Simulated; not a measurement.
# AlP (F-43m): converging a phonon calculation, part 3 of 3

Aim: how dense must the meshes and how high the cutoff be for the phonons of AlP (F-43m)?

DFT PBE, scalar-relativistic, plane waves, PAW; PAW set soft_1.

So far. Step 11 (Another k mesh, q mesh 2×2×2): The highest optical mode at the zone centre (no LO-TO term) is 426.5 cm⁻¹, +0.0 cm⁻¹ against the base run. Step 12 (Another k mesh, k-mesh 18×18×18, q mesh 2×2×2): The highest optical mode at the zone centre (no LO-TO term) is 426.5 cm⁻¹, +0.0 cm⁻¹ against the base run. The relaxed cell has a = 5.507 Å (conventional setting).

The database entry behind the starting cell differs from later determinations by our own check (0.1 to 0.3 % short, probably kX units), so it need not match the best structure at ambient conditions.

## 14. Another cutoff, cutoff 170 eV, q mesh 2×2×2

The cutoff is set to 170 eV on a small fixed q mesh.

The input, input.yaml:

```yaml
crystal:
  lattice:
    - [0.0, 2.75357855, 2.75357855]
    - [2.75357855, 0.0, 2.75357855]
    - [2.75357855, 2.75357855, 0.0]
  atoms:
    - { symbol: Al, position: [0.0, 0.0, 0.0] }
    - { symbol: P, position: [0.25, 0.25, 0.25] }
kpoints:
  mp_grid: { grid: [12, 12, 12] }
hamiltonian:
  xc: pbe
  pseudopotentials: { kind: paw, paw: { folder: soft_1 } }
scf:
  occupations: { method: fixed }
output:
  eigenvalues: true
phonons:
  method: dfpt
  qmesh: [2, 2, 2]
  temperatures: { t_max: 1000, t_step: 50 }
  qpath:
    path:
      - [[0.0, 0.0, 0.0], [-0.5, -0.5, 0.0], [-0.375, -0.375, 0.25]]
      - [[-0.375, 0.0, 0.375], [0.0, 0.0, 0.0], [0.0, 0.0, 0.5], [-0.5, -0.25, 0.25], [-0.5, -0.5, 0.0]]
    npoints: 10
basis:
  ecutwfc: 170
```

Command:

```sh
dft run input.yaml --threads 4 --pin off --max-ram 10240MiB --backend cpu --events-out ev --progress --plain --runs-dir out
```

Numbers of over 12 decimals in the logs are rounded to 6 here.

What it wrote:

```text
Warning: basis.ecutwfc = 170 eV is below the records' recommended 420 eV, and the density's cutoff is lower with it unless basis.ecutrho_ratio is high enough to keep the records' density cutoff: compare with a run at a higher cutoff
[...]
Crystal: 2 atoms, lattice volume = 41.756 Å³
Basis set: ecut = 170 eV, 181 PW (Γ), exchange–correlation on 36×36×36 points (8 copies of the dense FFT grid, shifted against one another)
Bands: 8, of which v1, the nominal top of the filled ones, is band 4 counted from 1 (3 counted from 0)
Symmetry: 24 space group operations
k-points: 72 of 1728 (time reversal used)
[...]
SCF iter   1: F=—  HF=-1293.747678 eV  |F-HF|=—  |Δ(HF+E_count)|=         —  Δρ=4.41e-2  dr2=1.01e0  ethr=3.10e-3  ⟨swp⟩=4.5  Hψ=4013  notcnv=0  defer=123
[...]
SCF iter   8: F=-1293.496248 eV  HF=-1293.496248 eV  |F-HF|=2.27e-13  |Δ(HF+E_count)|=  3.60e-10  Δρ=1.44e-7  dr2=4.87e-12  ethr=1.00e-12  ⟨swp⟩=6.0  Hψ=3906  notcnv=0
SCF 1 converged in 8 iterations: F = -1293.496248 eV  dr2 = 4.87e-12
[...]
k-points: 280 of 1728 (irreducible under 4 space group operations, time reversal used)
[...]
SCF iter   1: F=—  HF=-1293.496248 eV  |F-HF|=—  |Δ(HF+E_count)|=         —  Δρ=1.91e-7  dr2=2.66e-11  ethr=1.66e-7  ⟨swp⟩=2.9  Hψ=22193  notcnv=0  defer=547
eigensolver tolerance schedule: the retry pair's looser diagonalisation over-reported the residual by 500114.34 of it (diagonalisation noise at an unbounded share of the residual, at the tolerance the schedule requests for it); recorded, not acted on — ethr = c·dr2/N_el stays at c = 1.0e-1
[...]
SCF iter   2: F=—  HF=-1293.496248 eV  |F-HF|=—  |Δ(HF+E_count)|=   1.20e-7  Δρ=2.46e-7  dr2=3.38e-11  ethr=1.00e-12  ⟨swp⟩=6.3  Hψ=13232  notcnv=0
SCF iter   3: F=-1293.496248 eV  HF=-1293.496248 eV  |F-HF|=5.91e-12  |Δ(HF+E_count)|=  8.19e-12  Δρ=1.58e-7  dr2=1.15e-11  ethr=1.00e-12  ⟨swp⟩=1.0  Hψ=5600  notcnv=0
SCF 2 converged in 3 iterations: F = -1293.496248 eV  dr2 = 1.15e-11
[...]
SCF converged after 8 iterations
Free energy (F): -1293.496248 eV
[...]
Internal energy: -1293.496248 eV  (E = F + TS)
E sigma→0 (E₀):  -1293.496248 eV
Fermi energy:    4.810865 eV
[...]
--- Band table (eV; the first three rows and the last of 72) ---
[...]
ASR residual: 2.202e-3 → 0.000e0 eV/Å²; symmetrization residual: 4.549e-7 eV/Å²
  ASR residual per site (eV/Å²): 2.20e-3 1.18e-3
  Γ frequencies (cm⁻¹): 0.00 0.00 0.00 439.55 439.55 439.55
  Unit cell's response to a homogeneous field, on a k mesh of 12×12×12: 1 representative field direction (Σ response iterations 8)
  ε∞ (high-frequency dielectric tensor):
        7.840403     0.000000     0.000000
       -0.000000     7.840403    -0.000000
        0.000000     0.000000     7.840403
  ε⁰ (static dielectric tensor): not given — the deck does not say what the cell's rigid motions are, and on a molecule in a box or a wire the rigid rotations would enter the sum over the modes at Γ. For a crystal or a slab, whose only rigid motions are the translations, set phonons.rigid_motions: translations.
  Born effective charges Z* (e; rows j = field, columns β = displacement):
    site 0:
         2.30995   -0.00000    0.00000
         0.00000    2.30995    0.00000
        -0.00000   -0.00000    2.30995
    site 1:
        -2.30995    0.00000   -0.00000
        -0.00000   -2.30995   -0.00000
         0.00000    0.00000   -2.30995
  Z* charge neutrality: 2.560e-5 e pre-enforcement
[...]
optical modes at Γ without the LO–TO term, one row a degenerate level:
      ω (cm⁻¹)  modes    IR ((D/Å)²/amu)
        439.55      3            25.6107
  optical modes at Γ + LO–TO along q̂ = [1.0000, 0.0000, 0.0000]:
      ω (cm⁻¹)  modes    IR ((D/Å)²/amu)
        439.55      2            17.0738
        498.82      1             8.5369
  optical modes at Γ + LO–TO along q̂ = [0.0000, 1.0000, 0.0000]:
      ω (cm⁻¹)  modes    IR ((D/Å)²/amu)
        439.55      2            17.0738
        498.82      1             8.5369
  optical modes at Γ + LO–TO along q̂ = [0.0000, 0.0000, 1.0000]:
      ω (cm⁻¹)  modes    IR ((D/Å)²/amu)
        439.55      2            17.0738
        498.82      1             8.5369
--- Phonons (arbitrary-q DFPT): 3 irreducible q on the 2×2×2 mesh ---
[...]
interpolated dispersion: 63 rows × 6 modes
[...]
```

The job ended after 6.2 s (4 threads of Arm Neoverse V2, shared host; peak memory 0.4 GiB; 22 s of CPU time).

The run finished; it serves as a test, and its numbers are not taken as the result.

## 15. Another cutoff, cutoff 230 eV, q mesh 2×2×2

The cutoff is set to 230 eV on a small fixed q mesh.

input.yaml: that of step 14 with these lines changed.

```diff
@@ -27,2 +27,2 @@
 basis:
-  ecutwfc: 170
+  ecutwfc: 230
```

What it wrote:

```text
[...]
Crystal: 2 atoms, lattice volume = 41.756 Å³
Basis set: ecut = 230 eV, 331 PW (Γ), exchange–correlation on 40×40×40 points (8 copies of the dense FFT grid, shifted against one another)
Bands: 8, of which v1, the nominal top of the filled ones, is band 4 counted from 1 (3 counted from 0)
Symmetry: 24 space group operations
k-points: 72 of 1728 (time reversal used)
[...]
SCF iter   1: F=—  HF=-1294.470039 eV  |F-HF|=—  |Δ(HF+E_count)|=         —  Δρ=4.38e-2  dr2=1.04e0  ethr=3.10e-3  ⟨swp⟩=4.5  Hψ=4127  notcnv=0  defer=126
[...]
SCF iter   8: F=-1294.203798 eV  HF=-1294.203798 eV  |F-HF|=1.14e-12  |Δ(HF+E_count)|=  1.58e-10  Δρ=5.87e-8  dr2=1.10e-12  ethr=1.00e-12  ⟨swp⟩=7.2  Hψ=4385  notcnv=0
SCF 1 converged in 8 iterations: F = -1294.203798 eV  dr2 = 1.10e-12
[...]
k-points: 280 of 1728 (irreducible under 4 space group operations, time reversal used)
[...]
SCF iter   3: F=-1294.203798 eV  HF=-1294.203798 eV  |F-HF|=8.41e-12  |Δ(HF+E_count)|=  1.36e-11  Δρ=2.43e-7  dr2=2.13e-11  ethr=1.00e-12  ⟨swp⟩=1.0  Hψ=5600  notcnv=0
SCF 2 converged in 3 iterations: F = -1294.203798 eV  dr2 = 2.13e-11
[...]
SCF converged after 8 iterations
Free energy (F): -1294.203798 eV
[...]
Internal energy: -1294.203798 eV  (E = F + TS)
E sigma→0 (E₀):  -1294.203798 eV
Fermi energy:    4.795073 eV
[...]
--- Band table (eV; the first three rows and the last of 72) ---
[...]
ASR residual: 6.268e-4 → 0.000e0 eV/Å²; symmetrization residual: 6.842e-7 eV/Å²
  ASR residual per site (eV/Å²): 6.27e-4 5.61e-5
  Γ frequencies (cm⁻¹): 0.00 0.00 0.00 430.61 430.61 430.61
[...]
ε∞ (high-frequency dielectric tensor):
        8.042250     0.000000     0.000000
       -0.000000     8.042250     0.000000
        0.000000    -0.000000     8.042250
[...]
Born effective charges Z* (e; rows j = field, columns β = displacement):
    site 0:
         2.26505   -0.00000    0.00000
         0.00000    2.26505    0.00000
         0.00000   -0.00000    2.26505
    site 1:
        -2.26505    0.00000   -0.00000
        -0.00000   -2.26505   -0.00000
        -0.00000    0.00000   -2.26505
  Z* charge neutrality: 2.408e-5 e pre-enforcement
[...]
optical modes at Γ without the LO–TO term, one row a degenerate level:
      ω (cm⁻¹)  modes    IR ((D/Å)²/amu)
        430.61      3            24.6248
  optical modes at Γ + LO–TO along q̂ = [1.0000, 0.0000, 0.0000]:
      ω (cm⁻¹)  modes    IR ((D/Å)²/amu)
        430.61      2            16.4165
        487.40      1             8.2083
  optical modes at Γ + LO–TO along q̂ = [0.0000, 1.0000, 0.0000]:
      ω (cm⁻¹)  modes    IR ((D/Å)²/amu)
        430.61      2            16.4165
        487.40      1             8.2083
  optical modes at Γ + LO–TO along q̂ = [0.0000, 0.0000, 1.0000]:
      ω (cm⁻¹)  modes    IR ((D/Å)²/amu)
        430.61      2            16.4165
        487.40      1             8.2083
--- Phonons (arbitrary-q DFPT): 3 irreducible q on the 2×2×2 mesh ---
[...]
interpolated dispersion: 63 rows × 6 modes
[...]
```

It took 7.2 s on 4 threads; peak memory 0.44 GiB.

The run finished; it serves as a test, and its numbers are not taken as the result.

## 16. Another cutoff, cutoff 290 eV, q mesh 2×2×2

The cutoff is set to 290 eV on a small fixed q mesh.

input.yaml: that of step 15 with these lines changed.

```diff
@@ -27,2 +27,2 @@
 basis:
-  ecutwfc: 230
+  ecutwfc: 290
```

What it wrote:

```text
[...]
Crystal: 2 atoms, lattice volume = 41.756 Å³
Basis set: ecut = 290 eV, 459 PW (Γ), exchange–correlation on 48×48×48 points (8 copies of the dense FFT grid, shifted against one another)
Bands: 8, of which v1, the nominal top of the filled ones, is band 4 counted from 1 (3 counted from 0)
Symmetry: 24 space group operations
k-points: 72 of 1728 (time reversal used)
[...]
SCF iter   1: F=—  HF=-1294.660778 eV  |F-HF|=—  |Δ(HF+E_count)|=         —  Δρ=4.36e-2  dr2=1.04e0  ethr=3.10e-3  ⟨swp⟩=5.1  Hψ=4200  notcnv=0  defer=136
[...]
SCF iter   8: F=-1294.394673 eV  HF=-1294.394673 eV  |F-HF|=1.14e-12  |Δ(HF+E_count)|=  4.46e-11  Δρ=1.37e-7  dr2=5.64e-12  ethr=1.00e-12  ⟨swp⟩=8.2  Hψ=4747  notcnv=0
SCF 1 converged in 8 iterations: F = -1294.394673 eV  dr2 = 5.64e-12
[...]
k-points: 280 of 1728 (irreducible under 4 space group operations, time reversal used)
[...]
SCF iter   3: F=-1294.394673 eV  HF=-1294.394673 eV  |F-HF|=2.55e-11  |Δ(HF+E_count)|=  4.84e-11  Δρ=4.20e-7  dr2=5.86e-11  ethr=1.25e-12  ⟨swp⟩=5.9  Hψ=13721  notcnv=0
SCF 2 converged in 3 iterations: F = -1294.394673 eV  dr2 = 5.86e-11
[...]
SCF converged after 8 iterations
Free energy (F): -1294.394673 eV
[...]
Internal energy: -1294.394673 eV  (E = F + TS)
E sigma→0 (E₀):  -1294.394673 eV
Fermi energy:    4.790279 eV
[...]
--- Band table (eV; the first three rows and the last of 72) ---
[...]
ASR residual: 5.596e-5 → 0.000e0 eV/Å²; symmetrization residual: 5.012e-7 eV/Å²
  ASR residual per site (eV/Å²): 5.60e-5 3.42e-5
  Γ frequencies (cm⁻¹): 0.00 0.00 0.00 425.09 425.09 425.09
[...]
ε∞ (high-frequency dielectric tensor):
        8.099217     0.000000    -0.000000
       -0.000000     8.099217     0.000000
        0.000000     0.000000     8.099217
[...]
Born effective charges Z* (e; rows j = field, columns β = displacement):
    site 0:
         2.25092   -0.00000    0.00000
         0.00000    2.25092   -0.00000
         0.00000    0.00000    2.25092
    site 1:
        -2.25092    0.00000   -0.00000
        -0.00000   -2.25092    0.00000
        -0.00000    0.00000   -2.25092
  Z* charge neutrality: 3.078e-5 e pre-enforcement
[...]
optical modes at Γ without the LO–TO term, one row a degenerate level:
      ω (cm⁻¹)  modes    IR ((D/Å)²/amu)
        425.09      3            24.3185
  optical modes at Γ + LO–TO along q̂ = [1.0000, 0.0000, 0.0000]:
      ω (cm⁻¹)  modes    IR ((D/Å)²/amu)
        425.09      2            16.2123
        481.48      1             8.1062
  optical modes at Γ + LO–TO along q̂ = [0.0000, 1.0000, 0.0000]:
      ω (cm⁻¹)  modes    IR ((D/Å)²/amu)
        425.09      2            16.2123
        481.48      1             8.1062
  optical modes at Γ + LO–TO along q̂ = [0.0000, 0.0000, 1.0000]:
      ω (cm⁻¹)  modes    IR ((D/Å)²/amu)
        425.09      2            16.2123
        481.48      1             8.1062
--- Phonons (arbitrary-q DFPT): 3 irreducible q on the 2×2×2 mesh ---
[...]
interpolated dispersion: 63 rows × 6 modes
[...]
```

It took 10 s on 4 threads; peak memory 0.5 GiB; 39 s of CPU time.

The run finished; it serves as a test, and its numbers are not taken as the result.

## 17. Another cutoff, cutoff 360 eV, q mesh 2×2×2

The cutoff is set to 360 eV on a small fixed q mesh.

input.yaml: that of step 16 with these lines changed.

```diff
@@ -27,2 +27,2 @@
 basis:
-  ecutwfc: 290
+  ecutwfc: 360
```

What it wrote:

```text
[...]
Crystal: 2 atoms, lattice volume = 41.756 Å³
Basis set: ecut = 360 eV, 645 PW (Γ), exchange–correlation on 50×50×50 points (8 copies of the dense FFT grid, shifted against one another)
Bands: 8, of which v1, the nominal top of the filled ones, is band 4 counted from 1 (3 counted from 0)
Symmetry: 24 space group operations
k-points: 72 of 1728 (time reversal used)
[...]
optical modes at Γ + LO–TO along q̂ = [0.0000, 1.0000, 0.0000]:
      ω (cm⁻¹)  modes    IR ((D/Å)²/amu)
        426.47      2            16.1333
        482.37      1             8.0667
  optical modes at Γ + LO–TO along q̂ = [0.0000, 0.0000, 1.0000]:
      ω (cm⁻¹)  modes    IR ((D/Å)²/amu)
        426.47      2            16.1333
        482.37      1             8.0667
--- Phonons (arbitrary-q DFPT): 3 irreducible q on the 2×2×2 mesh ---
[...]
interpolated dispersion: 63 rows × 6 modes
[...]
[key lines of the parts left out:]
SCF converged after 8 iterations
Free energy (F): -1294.441904 eV
Fermi energy:    4.787121 eV
```

Elapsed: 14 s, on 4 threads; peak memory 0.62 GiB.

The highest optical mode at the zone centre (no LO-TO term) is 426.5 cm⁻¹, +0.0 cm⁻¹ against the base run.

## 18. Another cutoff, cutoff 550 eV, q mesh 2×2×2

The cutoff is set to 550 eV on a small fixed q mesh.

input.yaml: that of step 17 with these lines changed.

```diff
@@ -27,2 +27,2 @@
 basis:
-  ecutwfc: 360
+  ecutwfc: 550
```

What it wrote:

```text
[...]
Crystal: 2 atoms, lattice volume = 41.756 Å³
Basis set: ecut = 550 eV, 1243 PW (Γ), exchange–correlation on 60×60×60 points (8 copies of the dense FFT grid, shifted against one another)
Bands: 8, of which v1, the nominal top of the filled ones, is band 4 counted from 1 (3 counted from 0)
Symmetry: 24 space group operations
k-points: 72 of 1728 (time reversal used)
[...]
optical modes at Γ + LO–TO along q̂ = [0.0000, 1.0000, 0.0000]:
      ω (cm⁻¹)  modes    IR ((D/Å)²/amu)
        426.45      2            16.1256
        482.32      1             8.0628
  optical modes at Γ + LO–TO along q̂ = [0.0000, 0.0000, 1.0000]:
      ω (cm⁻¹)  modes    IR ((D/Å)²/amu)
        426.45      2            16.1256
        482.32      1             8.0628
--- Phonons (arbitrary-q DFPT): 3 irreducible q on the 2×2×2 mesh ---
[...]
interpolated dispersion: 63 rows × 6 modes
[...]
[key lines of the parts left out:]
SCF converged after 8 iterations
Free energy (F): -1294.446299 eV
Fermi energy:    4.786856 eV
```

It took 24 s on 4 threads; peak memory 0.88 GiB.

Frequencies (cm⁻¹) solved at each irreducible wavevector; negative means imaginary. Frequencies by wavevector, by row:

```
q in reciprocal lattice units  star  mode 1  mode 2  mode 3  mode 4  mode 5  mode 6
                        0 0 0     1       0       0       0   426.4   426.4   426.4
                     0 0 -0.5     4   107.5   107.5   333.2   389.6   412.2   412.2
                  0 -0.5 -0.5     3   144.9   144.9   346.4   397.1   397.1     403
```

The highest optical mode at the zone centre (no LO-TO term) is 426.4 cm⁻¹, -0.0 cm⁻¹ against the base run.

## 19. Outcome

* mean frequency, q mesh 2×2×2: 297 cm⁻¹
* mean frequency, q mesh 3×3×3: 296 cm⁻¹
* mean frequency, q mesh 6×6×6: 297 cm⁻¹
* highest optical mode at the zone centre (no LO-TO term), k-mesh 4×4×4: 427 cm⁻¹
* highest optical mode at the zone centre (no LO-TO term), k-mesh 6×6×6: 427 cm⁻¹
* highest optical mode at the zone centre (no LO-TO term), k-mesh 8×8×8: 426 cm⁻¹
* highest optical mode at the zone centre (no LO-TO term), k-mesh 12×12×12: 426 cm⁻¹
* highest optical mode at the zone centre (no LO-TO term), k-mesh 18×18×18: 426 cm⁻¹
* highest optical mode at the zone centre (no LO-TO term), cutoff 170 eV: 440 cm⁻¹
* highest optical mode at the zone centre (no LO-TO term), cutoff 230 eV: 431 cm⁻¹
* highest optical mode at the zone centre (no LO-TO term), cutoff 290 eV: 425 cm⁻¹
* highest optical mode at the zone centre (no LO-TO term), cutoff 360 eV: 426 cm⁻¹
* highest optical mode at the zone centre (no LO-TO term), cutoff 550 eV: 426 cm⁻¹

In words: Over the whole q mesh series, coarse runs included, the mean frequency runs from 296.4 to 297.0 cm⁻¹; from 2×2×2 on it stays within 0.4 cm⁻¹ of the finest run (6×6×6), against a tolerance of 3.0. Over the whole k mesh series, coarse runs included, the lowest mode on the q mesh (acoustic modes at Γ apart) runs from 106.0 to 107.5 cm⁻¹; from 6×6×6 on all solved modes stay within 0.7 cm⁻¹ of the finest run (18×18×18), against a tolerance of 4.3. Over the whole cutoff series, coarse runs included, the lowest mode on the q mesh (acoustic modes at Γ apart) runs from 100.3 to 107.6 cm⁻¹; from 290 eV on all solved modes stay within 1.4 cm⁻¹ of the finest run (550 eV), against a tolerance of 4.3. All runs share the cell relaxed at the base settings, which is not exactly at rest under another k mesh or cutoff. The program warns that the interpolation holds no quadrupole term, so branches close to Γ can be off in this crystal. These are harmonic frequencies at zero temperature: anharmonic shifts, linewidths and thermal expansion are left out.

[Logs are printed without paths, hosts, clocks, repeated set-up lines and the standing remarks that a program may print on its own settings, such as how far it seeks lower states.]

[Hosts, paths, dates, database ids (printed as entryN), source tags and the programs' standing remarks are cut or masked in the printed files.]
